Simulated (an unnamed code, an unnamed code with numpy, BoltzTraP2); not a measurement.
# Sr2HN: band edges, effective masses and transport, part 2 of 2

Wanted: the gap, valleys, effective masses and constant-relaxation-time transport of Sr2HN.

unnamed code; DFT PBEsol, scalar-relativistic, plane waves, PAW.

So far. Step 5 (Bands over the whole zone): The path shows an indirect gap of 1.75 eV (valence top between T and H2, conduction bottom at L). The least direct gap is 1.78 eV. Step 8 (Effective masses): The refined gap is 1.751 eV, 98 meV under the value on the ground-state mesh, which misses an extremum.

## Step 9: Boltzmann transport at constant relaxation time

The bands are interpolated by star functions and summed on a fine mesh. With rigid bands and one relaxation time τ, the Seebeck coefficient is free of τ and the conductivities scale with it.

This step: DFT PBEsol, scalar-relativistic, plane waves, PAW (unnamed code with numpy post-processing).

This step gave:

* hole density-of-states mass at 300 K: 19.8 m_e, all valleys
* electron density-of-states mass at 300 K: 1.48 m_e, all valleys; rough where light
* gap used: 1.751 eV

Rigid bands, constant relaxation time; rows that the mesh does not resolve are left out; y agrees with x. Transport, by row, the first 40 of 48 rows:

| T (K) | doping (cm^-3, + holes) | mu - E_VBM (eV) | S x (uV/K) | S z (uV/K) | sigma/tau x (1/(Ω m s)) | sigma/tau z (1/(Ω m s)) | kappa_e/tau x (W/(m K s)) | kappa_e/tau z (W/(m K s)) | S² sigma/tau x (W/(m K² s)) | S² sigma/tau z (W/(m K² s)) | R_H, B along z (cm³/C) | Lorenz number (1e-8 V²/K²) | conductivity mass (m_e) | minority/majority carriers | mean S with tau ~ 1/DOS (uV/K) |
| --- | --- | --- | --- | --- | --- | --- | --- | --- | --- | --- | --- | --- | --- | --- | --- |
| 300 | -1.00e21 | 1.952 | -59.7 | -34.6 | 3.49e19 | 2.00e19 | 2.55e14 | 1.32e14 | 1.24e11 | 2.39e10 | -0.00512 | 2.39 | 0.941 | 3.60e-33 | -1.6 |
| 300 | -3.00e20 | 1.848 | -100.7 | -87.2 | 1.21e19 | 8.77e18 | 8.00e13 | 5.22e13 | 1.22e11 | 6.67e10 | -0.0172 | 2.15 | 0.771 | 6.60e-31 | -53.1 |
| 300 | -1.00e20 | 1.789 | -167.4 | -157 | 4.22e18 | 3.28e18 | 2.58e13 | 1.82e13 | 1.18e11 | 8.08e10 | -0.0519 | 1.98 | 0.722 | 1.90e-29 | -116.1 |
| 300 | -3.00e19 | 1.746 | -258.8 | -249.1 | 1.29e18 | 1.03e18 | 7.52e12 | 5.44e12 | 8.63e10 | 6.38e10 | -0.175 | 1.89 | 0.704 | 3.50e-28 | -203.6 |
| 300 | -1.00e19 | 1.714 | -349.6 | -340.1 | 4.32e17 | 3.48e17 | 2.48e12 | 1.81e12 | 5.27e10 | 4.02e10 | -0.526 | 1.86 | 0.698 | 3.60e-27 | -292.8 |
| 300 | -3.00e18 | 1.681 | -451.9 | -442.5 | 1.30e17 | 1.05e17 | 7.41e11 | 5.41e11 | 2.65e10 | 2.05e10 | -1.76 | 1.85 | 0.696 | 4.20e-26 | -394.5 |
| 300 | -1.00e18 | 1.652 | -546.2 | -536.8 | 4.33e16 | 3.50e16 | 2.47e11 | 1.80e11 | 1.29e10 | 1.01e10 | -5.27 | 1.85 | 0.696 | 3.90e-25 | -488.6 |
| 300 | -1.00e17 | 1.593 | -744.4 | -735 | 4.33e15 | 3.50e15 | 2.46e10 | 1.80e10 | 2.40e9 | 1.89e9 | -52.7 | 1.85 | 0.696 | 3.90e-23 | -686.8 |
| 300 | 1.00e17 | 0.2587 | 1059 | 1027 | 4.13e14 | 2.64e14 | 1.70e9 | 5.73e8 | 4.63e8 | 2.79e8 | 51.5 | 1.22 | 7.76 | 3.90e-23 | 1002 |
| 300 | 1.00e18 | 0.1992 | 860.6 | 829 | 4.13e15 | 2.64e15 | 1.70e10 | 5.73e9 | 3.06e9 | 1.82e9 | 5.15 | 1.22 | 7.76 | 3.90e-25 | 803.1 |
| 300 | 3.00e18 | 0.1708 | 765.9 | 734.3 | 1.24e16 | 7.92e15 | 5.11e10 | 1.72e10 | 7.26e9 | 4.27e9 | 1.72 | 1.22 | 7.76 | 4.30e-26 | 708.5 |
| 300 | 1.00e19 | 0.1396 | 662.2 | 630.6 | 4.12e16 | 2.64e16 | 1.70e11 | 5.73e10 | 1.81e10 | 1.05e10 | 0.515 | 1.22 | 7.76 | 3.90e-27 | 604.8 |
| 300 | 3.00e19 | 0.1112 | 567.6 | 536 | 1.24e17 | 7.91e16 | 5.10e11 | 1.72e11 | 3.98e10 | 2.27e10 | 0.172 | 1.22 | 7.77 | 4.30e-28 | 510.4 |
| 300 | 1.00e20 | 0.0798 | 464.2 | 432.3 | 4.11e17 | 2.62e17 | 1.70e12 | 5.69e11 | 8.85e10 | 4.90e10 | 0.0514 | 1.22 | 7.8 | 3.90e-29 | 407.4 |
| 300 | 3.00e20 | 0.0508 | 370.3 | 337.9 | 1.22e18 | 7.74e17 | 5.07e12 | 1.68e12 | 1.67e11 | 8.84e10 | 0.0171 | 1.23 | 7.89 | 4.20e-30 | 315 |
| 300 | 1.00e21 | 0.0177 | 269.3 | 235 | 3.93e18 | 2.45e18 | 1.66e13 | 5.31e12 | 2.85e11 | 1.35e11 | 0.00509 | 1.25 | 8.2 | 3.50e-31 | 219.2 |
| 600 | -1.00e21 | 1.926 | -116.9 | -81.4 | 3.22e19 | 1.71e19 | 4.24e14 | 2.08e14 | 4.39e11 | 1.13e11 | -0.00525 | 2.16 | 1.04 | 4.40e-16 | -29.7 |
| 600 | -3.00e20 | 1.817 | -182.8 | -152.5 | 1.10e19 | 7.09e18 | 1.40e14 | 7.20e13 | 3.66e11 | 1.65e11 | -0.0175 | 2.02 | 0.874 | 1.20e-14 | -104.2 |
| 600 | -1.00e20 | 1.741 | -263.1 | -235.9 | 3.82e18 | 2.62e18 | 4.70e13 | 2.49e13 | 2.64e11 | 1.46e11 | -0.0525 | 1.93 | 0.824 | 1.60e-13 | -186.9 |
| 600 | -3.00e19 | 1.672 | -361.2 | -335.4 | 1.16e18 | 8.18e17 | 1.41e13 | 7.56e12 | 1.52e11 | 9.20e10 | -0.175 | 1.9 | 0.807 | 2.00e-12 | -285.6 |
| 600 | -1.00e19 | 1.613 | -454.3 | -428.8 | 3.89e17 | 2.76e17 | 4.69e12 | 2.53e12 | 8.03e10 | 5.07e10 | -0.526 | 1.88 | 0.802 | 1.90e-11 | -378.7 |
| 600 | -3.00e18 | 1.55 | -557.4 | -532.1 | 1.17e17 | 8.30e16 | 1.41e12 | 7.59e11 | 3.64e10 | 2.35e10 | -1.75 | 1.88 | 0.8 | 2.10e-10 | -481.9 |
| 600 | -1.00e18 | 1.493 | -651.9 | -626.6 | 3.90e16 | 2.77e16 | 4.69e11 | 2.53e11 | 1.66e10 | 1.09e10 | -5.26 | 1.88 | 0.8 | 1.90e-9 | -576.4 |
| 600 | -1.00e17 | 1.374 | -850.3 | -825 | 3.90e15 | 2.77e15 | 4.69e10 | 2.53e10 | 2.82e9 | 1.89e9 | -52.6 | 1.88 | 0.799 | 1.90e-7 | -774.7 |
| 600 | 1.00e17 | 0.5741 | 1136 | 1081 | 3.09e14 | 1.37e14 | 2.52e9 | 7.47e8 | 3.98e8 | 1.60e8 | 98.7 | 1.28 | 11.2 | 1.90e-7 | - |
| 600 | 1.00e18 | 0.4551 | 937 | 882.8 | 3.09e15 | 1.37e15 | 2.52e10 | 7.44e9 | 2.71e9 | 1.07e9 | 9.87 | 1.28 | 11.2 | 1.90e-9 | 945.4 |
| 600 | 3.00e18 | 0.3983 | 842.4 | 788.1 | 9.26e15 | 4.11e15 | 7.55e10 | 2.23e10 | 6.57e9 | 2.55e9 | 3.29 | 1.28 | 11.2 | 2.10e-10 | 850.7 |
| 600 | 1.00e19 | 0.336 | 738.6 | 684.3 | 3.09e16 | 1.37e16 | 2.52e11 | 7.44e10 | 1.68e10 | 6.42e9 | 0.987 | 1.28 | 11.2 | 1.90e-11 | 747 |
| 600 | 3.00e19 | 0.2792 | 644 | 589.7 | 9.26e16 | 4.11e16 | 7.55e11 | 2.23e11 | 3.84e10 | 1.43e10 | 0.329 | 1.28 | 11.2 | 2.10e-12 | 652.4 |
| 600 | 1.00e20 | 0.2167 | 540.3 | 485.9 | 3.08e17 | 1.36e17 | 2.52e12 | 7.45e11 | 9.00e10 | 3.22e10 | 0.099 | 1.28 | 11.2 | 1.90e-13 | 549.1 |
| 600 | 3.00e20 | 0.1594 | 445.8 | 391.2 | 9.22e17 | 4.06e17 | 7.55e12 | 2.24e12 | 1.83e11 | 6.21e10 | 0.0333 | 1.28 | 11.3 | 2.10e-14 | 455.4 |
| 600 | 1.00e21 | 0.0953 | 342.8 | 287.2 | 3.04e18 | 1.31e18 | 2.52e13 | 7.53e12 | 3.57e11 | 1.08e11 | 0.0102 | 1.31 | 11.4 | 1.80e-15 | 355.2 |
| 900 | -1.00e21 | 1.888 | -161.1 | -130.9 | 2.86e19 | 1.44e19 | 4.82e14 | 2.63e14 | 7.42e11 | 2.47e11 | -0.00542 | 1.9 | 1.18 | 2.90e-10 | -67 |
| 900 | -3.00e20 | 1.762 | -243.2 | -209.8 | 9.54e18 | 5.49e18 | 1.62e14 | 8.59e13 | 5.64e11 | 2.41e11 | -0.0181 | 1.86 | 1.03 | 4.90e-9 | -151.1 |
| 900 | -1.00e20 | 1.666 | -329.9 | -296.5 | 3.30e18 | 1.98e18 | 5.59e13 | 2.94e13 | 3.59e11 | 1.74e11 | -0.0542 | 1.83 | 0.986 | 5.10e-8 | -239.1 |
| 900 | -3.00e19 | 1.568 | -430.6 | -397.4 | 1.00e18 | 6.13e17 | 1.70e13 | 8.89e12 | 1.86e11 | 9.68e10 | -0.181 | 1.82 | 0.969 | 6.00e-7 | -340.4 |
| 900 | -1.00e19 | 1.481 | -524.3 | -491.2 | 3.35e17 | 2.06e17 | 5.67e12 | 2.97e12 | 9.22e10 | 4.97e10 | -0.542 | 1.81 | 0.964 | 5.50e-6 | -434.3 |
| 900 | -3.00e18 | 1.388 | -627.7 | -594.7 | 1.01e17 | 6.20e16 | 1.70e12 | 8.93e11 | 3.97e10 | 2.19e10 | -1.81 | 1.81 | 0.963 | 6.10e-5 | -537.8 |
| 900 | -1.00e18 | 1.302 | -722.2 | -689.2 | 3.36e16 | 2.07e16 | 5.76e11 | 3.00e11 | 1.75e10 | 9.83e9 | -5.42 | 1.83 | 0.962 | 5.50e-4 | -632.3 |
| 900 | -1.00e17 | 1.128 | -906.4 | -877.8 | 3.55e15 | 2.18e15 | 1.33e11 | 5.57e10 | 2.92e9 | 1.68e9 | -51.1 | 3.86 | - | 0.05 | -825.9 |

Mean of the diagonal. Table of Seebeck coefficient by p-type doping:

| p-type doping (cm^-3) | 300 K (μV/K) | 600 K (μV/K) | 900 K (μV/K) |
| --- | --- | --- | --- |
| 1.0e17 | 1048 | 1117 | 194 |
| 1.0e18 | 850 | 919 | 936 |
| 3.0e18 | 755 | 824 | 857 |
| 1.0e19 | 652 | 720 | 756 |
| 3.0e19 | 557 | 626 | 661 |
| 1.0e20 | 454 | 522 | 557 |
| 3.0e20 | 360 | 428 | 463 |
| 1.0e21 | 258 | 324 | 359 |

The density of states has structure finer than the step of the table below, so its rows give means over 0.1 eV, whole bins alone (the curve runs from -1.5 to 3.24 eV). Peaks (eV: height): -0.72: 5.39, -0.08: 24.0, 2.26: 4.39.

The density of states by energy, zero at the valence-band maximum; means over each step:

| energy (eV) | density of states (states/eV/cell) |
| --- | --- |
| -1.4 | 0.235 |
| -1.3 | 0.568 |
| -1.2 | 0.908 |
| -1.1 | 1.38 |
| -1.0 | 2.26 |
| -0.9 | 3.45 |
| -0.8 | 3.99 |
| -0.7 | 4.55 |
| -0.6 | 2.27 |
| -0.5 | 1.90 |
| -0.4 | 4.96 |
| -0.3 | 6.31 |
| -0.2 | 6.92 |
| -0.1 | 16.5 |
| 0.0 | 3.65 |
| 0.1 | 0 |
| 0.2 | 0 |
| 0.3 | 0 |
| 0.4 | 0 |
| 0.5 | 0 |
| 0.6 | 0 |
| 0.7 | 0 |
| 0.8 | 0 |
| 0.9 | 0 |
| 1.0 | 0 |
| 1.1 | 0 |
| 1.2 | 0 |
| 1.3 | 0 |
| 1.4 | 0 |
| 1.5 | 0 |
| 1.6 | 0 |
| 1.7 | 0.00385 |
| 1.8 | 0.204 |
| 1.9 | 0.487 |
| 2.0 | 1.10 |
| 2.1 | 2.07 |
| 2.2 | 2.87 |
| 2.3 | 3.59 |
| 2.4 | 2.32 |
| 2.5 | 1.95 |
| 2.6 | 2.39 |
| 2.7 | 2.81 |
| 2.8 | 2.89 |
| 2.9 | 3.14 |
| 3.0 | 2.97 |
| 3.1 | 2.63 |

Settings: bands on 18×18×18 points, 3245 star functions (5 a point), sums on 120×120×120; no shift of the gap.

The thermal density-of-states mass of electrons, 1.5 mₑ, agrees with 1.4 mₑ from the curvature and the valley count.

## Step 10: The same bands in BoltzTraP2

BoltzTraP2 reads the same dense bands, as an independent check.

This step: DFT PBEsol, scalar-relativistic, plane waves, PAW; rigid bands, constant relaxation time (BoltzTraP2 26.3.1).

Run with:

```console
> btp2 -vv -n 2 interpolate -m 5 -e -0.1 -E 0.1 boltztrap.boltztrap
> btp2 -vv -n 2 integrate interpolation.bt2 250:800:250
```

Run time: 5.2 s. Hardware: 2 threads of Arm Neoverse V2, shared host; peak memory 0.65 GiB.

Resolved: 1.6 or more steps of the interpolation mesh to the thermal or Fermi wavevector, and some 400 points in the thermal shell; interpolated between the rows of .condtens and .halltens to the stated doping; y agrees with x. Transport, by row:

| T (K) | doping (cm^-3, + holes) | mu - E_VBM (eV) | S x (uV/K) | S z (uV/K) | sigma/tau x (1/(Ω m s)) | sigma/tau z (1/(Ω m s)) | kappa_e/tau x (W/(m K s)) | kappa_e/tau z (W/(m K s)) | R_H xyz, B along z (cm³/C) | resolved by the mesh |
| --- | --- | --- | --- | --- | --- | --- | --- | --- | --- | --- |
| 250 | -1.00e21 | 1.955 | -47.9 | -27.5 | 3.50e19 | 2.04e19 | 2.17e14 | 1.14e14 | -0.00515 | yes |
| 250 | -3.00e20 | 1.851 | -85.8 | -74.4 | 1.22e19 | 8.97e18 | 6.83e13 | 4.66e13 | -0.0171 | yes |
| 250 | -1.00e20 | 1.794 | -146.5 | -137.9 | 4.29e18 | 3.39e18 | 2.21e13 | 1.62e13 | -0.0516 | yes |
| 250 | -3.00e19 | 1.755 | -235.1 | -227.5 | 1.32e18 | 1.07e18 | 6.38e12 | 4.81e12 | -0.172 | yes |
| 250 | -1.00e19 | 1.727 | -325 | -316.8 | 4.45e17 | 3.65e17 | 2.09e12 | 1.61e12 | -0.517 | yes |
| 250 | -1.00e18 | 1.676 | -521.2 | -512.3 | 4.47e16 | 3.69e16 | 2.07e11 | 1.61e11 | -5.18 | yes |
| 250 | 1.00e18 | 0.1587 | 836.7 | 812.9 | 4.58e15 | 3.11e15 | 1.61e10 | 6.86e9 | 4.85 | yes |
| 250 | 1.00e19 | 0.1091 | 638.5 | 614.6 | 4.58e16 | 3.10e16 | 1.63e11 | 6.90e10 | 0.485 | yes |
| 250 | 3.00e19 | 0.0853 | 544.1 | 520 | 1.37e17 | 9.29e16 | 4.89e11 | 2.07e11 | 0.161 | yes |
| 250 | 1.00e20 | 0.0591 | 440.8 | 416.6 | 4.55e17 | 3.08e17 | 1.63e12 | 6.84e11 | 0.0483 | yes |
| 250 | 3.00e20 | 0.0348 | 347.6 | 322.9 | 1.35e18 | 9.06e17 | 4.82e12 | 2.00e12 | 0.0159 | yes |
| 250 | 1.00e21 | 0.0065 | 248.3 | 221.6 | 4.30e18 | 2.84e18 | 1.55e13 | 6.19e12 | 0.00466 | yes |
| 500 | -1.00e21 | 1.936 | -98.8 | -64.8 | 3.32e19 | 1.81e19 | 3.83e14 | 1.86e14 | -0.00521 | yes |
| 500 | -3.00e20 | 1.83 | -157.6 | -132.1 | 1.14e19 | 7.68e18 | 1.23e14 | 6.67e13 | -0.0173 | yes |
| 500 | -1.00e20 | 1.761 | -234.9 | -213 | 3.99e18 | 2.87e18 | 4.08e13 | 2.32e13 | -0.0519 | yes |
| 500 | -3.00e19 | 1.701 | -331.8 | -311.3 | 1.22e18 | 8.97e17 | 1.21e13 | 7.05e12 | -0.173 | yes |
| 500 | -1.00e19 | 1.651 | -424.4 | -404.2 | 4.08e17 | 3.03e17 | 4.03e12 | 2.36e12 | -0.52 | yes |
| 500 | -1.00e18 | 1.55 | -621.8 | -601.9 | 4.09e16 | 3.04e16 | 4.02e11 | 2.35e11 | -5.2 | yes |
| 500 | 1.00e18 | 0.3683 | 918.5 | 866.4 | 3.26e15 | 1.62e15 | 2.27e10 | 5.86e9 | 8.15 | yes |
| 500 | 1.00e19 | 0.2691 | 720.2 | 668.1 | 3.26e16 | 1.62e16 | 2.28e11 | 5.99e10 | 0.814 | yes |
| 500 | 3.00e19 | 0.2217 | 625.5 | 573.5 | 9.78e16 | 4.86e16 | 6.84e11 | 1.80e11 | 0.272 | yes |
| 500 | 1.00e20 | 0.1697 | 521.9 | 469.7 | 3.26e17 | 1.61e17 | 2.28e12 | 6.00e11 | 0.0817 | yes |
| 500 | 3.00e20 | 0.1218 | 427.6 | 374.9 | 9.72e17 | 4.78e17 | 6.84e12 | 1.80e12 | 0.0275 | yes |
| 500 | 1.00e21 | 0.0681 | 324.9 | 270.8 | 3.19e18 | 1.54e18 | 2.28e13 | 6.01e12 | 0.00847 | yes |
| 750 | -1.00e21 | 1.908 | -140.4 | -106.4 | 3.04e19 | 1.57e19 | 4.63e14 | 2.37e14 | -0.00533 | yes |
| 750 | -3.00e20 | 1.792 | -215.4 | -181.8 | 1.03e19 | 6.23e18 | 1.56e14 | 7.92e13 | -0.0177 | yes |
| 750 | -1.00e20 | 1.707 | -299.3 | -267.2 | 3.57e18 | 2.28e18 | 5.32e13 | 2.72e13 | -0.0532 | yes |
| 750 | -3.00e19 | 1.623 | -398.9 | -367.5 | 1.09e18 | 7.10e17 | 1.61e13 | 8.24e12 | -0.177 | yes |
| 750 | -1.00e19 | 1.551 | -492.4 | -461.1 | 3.64e17 | 2.39e17 | 5.37e12 | 2.75e12 | -0.531 | yes |
| 750 | -1.00e18 | 1.401 | -690.2 | -659 | 3.64e16 | 2.40e16 | 5.35e11 | 2.74e11 | -5.31 | yes |
| 750 | 1.00e18 | 0.5869 | 955.2 | 905.4 | 2.95e15 | 1.14e15 | 2.70e10 | 9.61e9 | 11.9 | yes |
| 750 | 1.00e19 | 0.4381 | 757.1 | 707.5 | 2.95e16 | 1.14e16 | 2.74e11 | 9.90e10 | 1.19 | yes |
| 750 | 3.00e19 | 0.367 | 662.5 | 612.9 | 8.84e16 | 3.42e16 | 8.25e11 | 2.99e11 | 0.398 | yes |
| 750 | 1.00e20 | 0.289 | 558.8 | 509.2 | 2.94e17 | 1.14e17 | 2.75e12 | 9.99e11 | 0.12 | yes |
| 750 | 3.00e20 | 0.2174 | 464.2 | 414.6 | 8.82e17 | 3.39e17 | 8.27e12 | 3.01e12 | 0.0401 | yes |
| 750 | 1.00e21 | 0.1377 | 360.8 | 311.1 | 2.92e18 | 1.10e18 | 2.76e13 | 1.01e13 | 0.0123 | yes |

## Step 11: Summary of results

* gap: 1.751 eV, indirect
* valence-band maximum: k = (0.27, 0.5, 0.73)
* conduction-band minimum: L
* electron masses (mₑ): 0.401, 0.757, 1
* electron valleys: 3
* hole masses (mₑ): 3.36, 3.74, 4.53
* hole valleys: 6
* Seebeck coefficient at 300 K, n-type 1e19 cm⁻³ (x, y, z): -350, -350, -340 µV/K
* Seebeck coefficient at 300 K, p-type 1e19 cm⁻³ (x, y, z): 662, 662, 631 µV/K

**Reading.** Sr2HN has an indirect gap of 1.75 eV at this level, from k = (0.27, 0.5, 0.73) to L, with conductivity masses of 0.62 mₑ (from the curvature) for electrons and 3.8 mₑ for holes. The conduction valley is anisotropic: its heaviest mass is 2.5 times its lightest. At 1e20 cm⁻³ and 300 K the power factor over τ is larger for electrons, by a factor of 1.4; equal relaxation times are assumed, which favours heavy bands. Between 1e17 and 1e18 cm⁻³ the Seebeck coefficient of holes falls by 198 µV/K, the (k/e) ln 10 = 198 µV/K a decade of a non-degenerate gas. At 300 K and 1e18 cm⁻³ the holes give a Lorenz number of 1.22e-8 V²/K², against 1.86e-8 for one parabolic band: bands that are flat along one direction or narrow against kT pull it down (1.49e-8 in two dimensions). Holes this heavy tend to trap themselves as small polarons, for which band transport fails. Semilocal functionals usually give gaps that are too small, and light masses that are too light along with them. Spin–orbit coupling is left out, which can shift and split bands of the heavier elements. Heavy hole masses rest on level differences of a few meV, which the changing plane-wave count disturbs at this cutoff; they can be off by a quarter.

[Launcher and loader lines and one remark on files are left out of these logs.]

[Logs are printed without paths, hosts, clocks, repeated set-up lines and the standing remarks that a program may print on its own settings, such as how far it seeks lower states.]

[Hosts, paths, dates, database ids (printed as entryN), source tags and the programs' standing remarks are cut or masked in the printed files.]
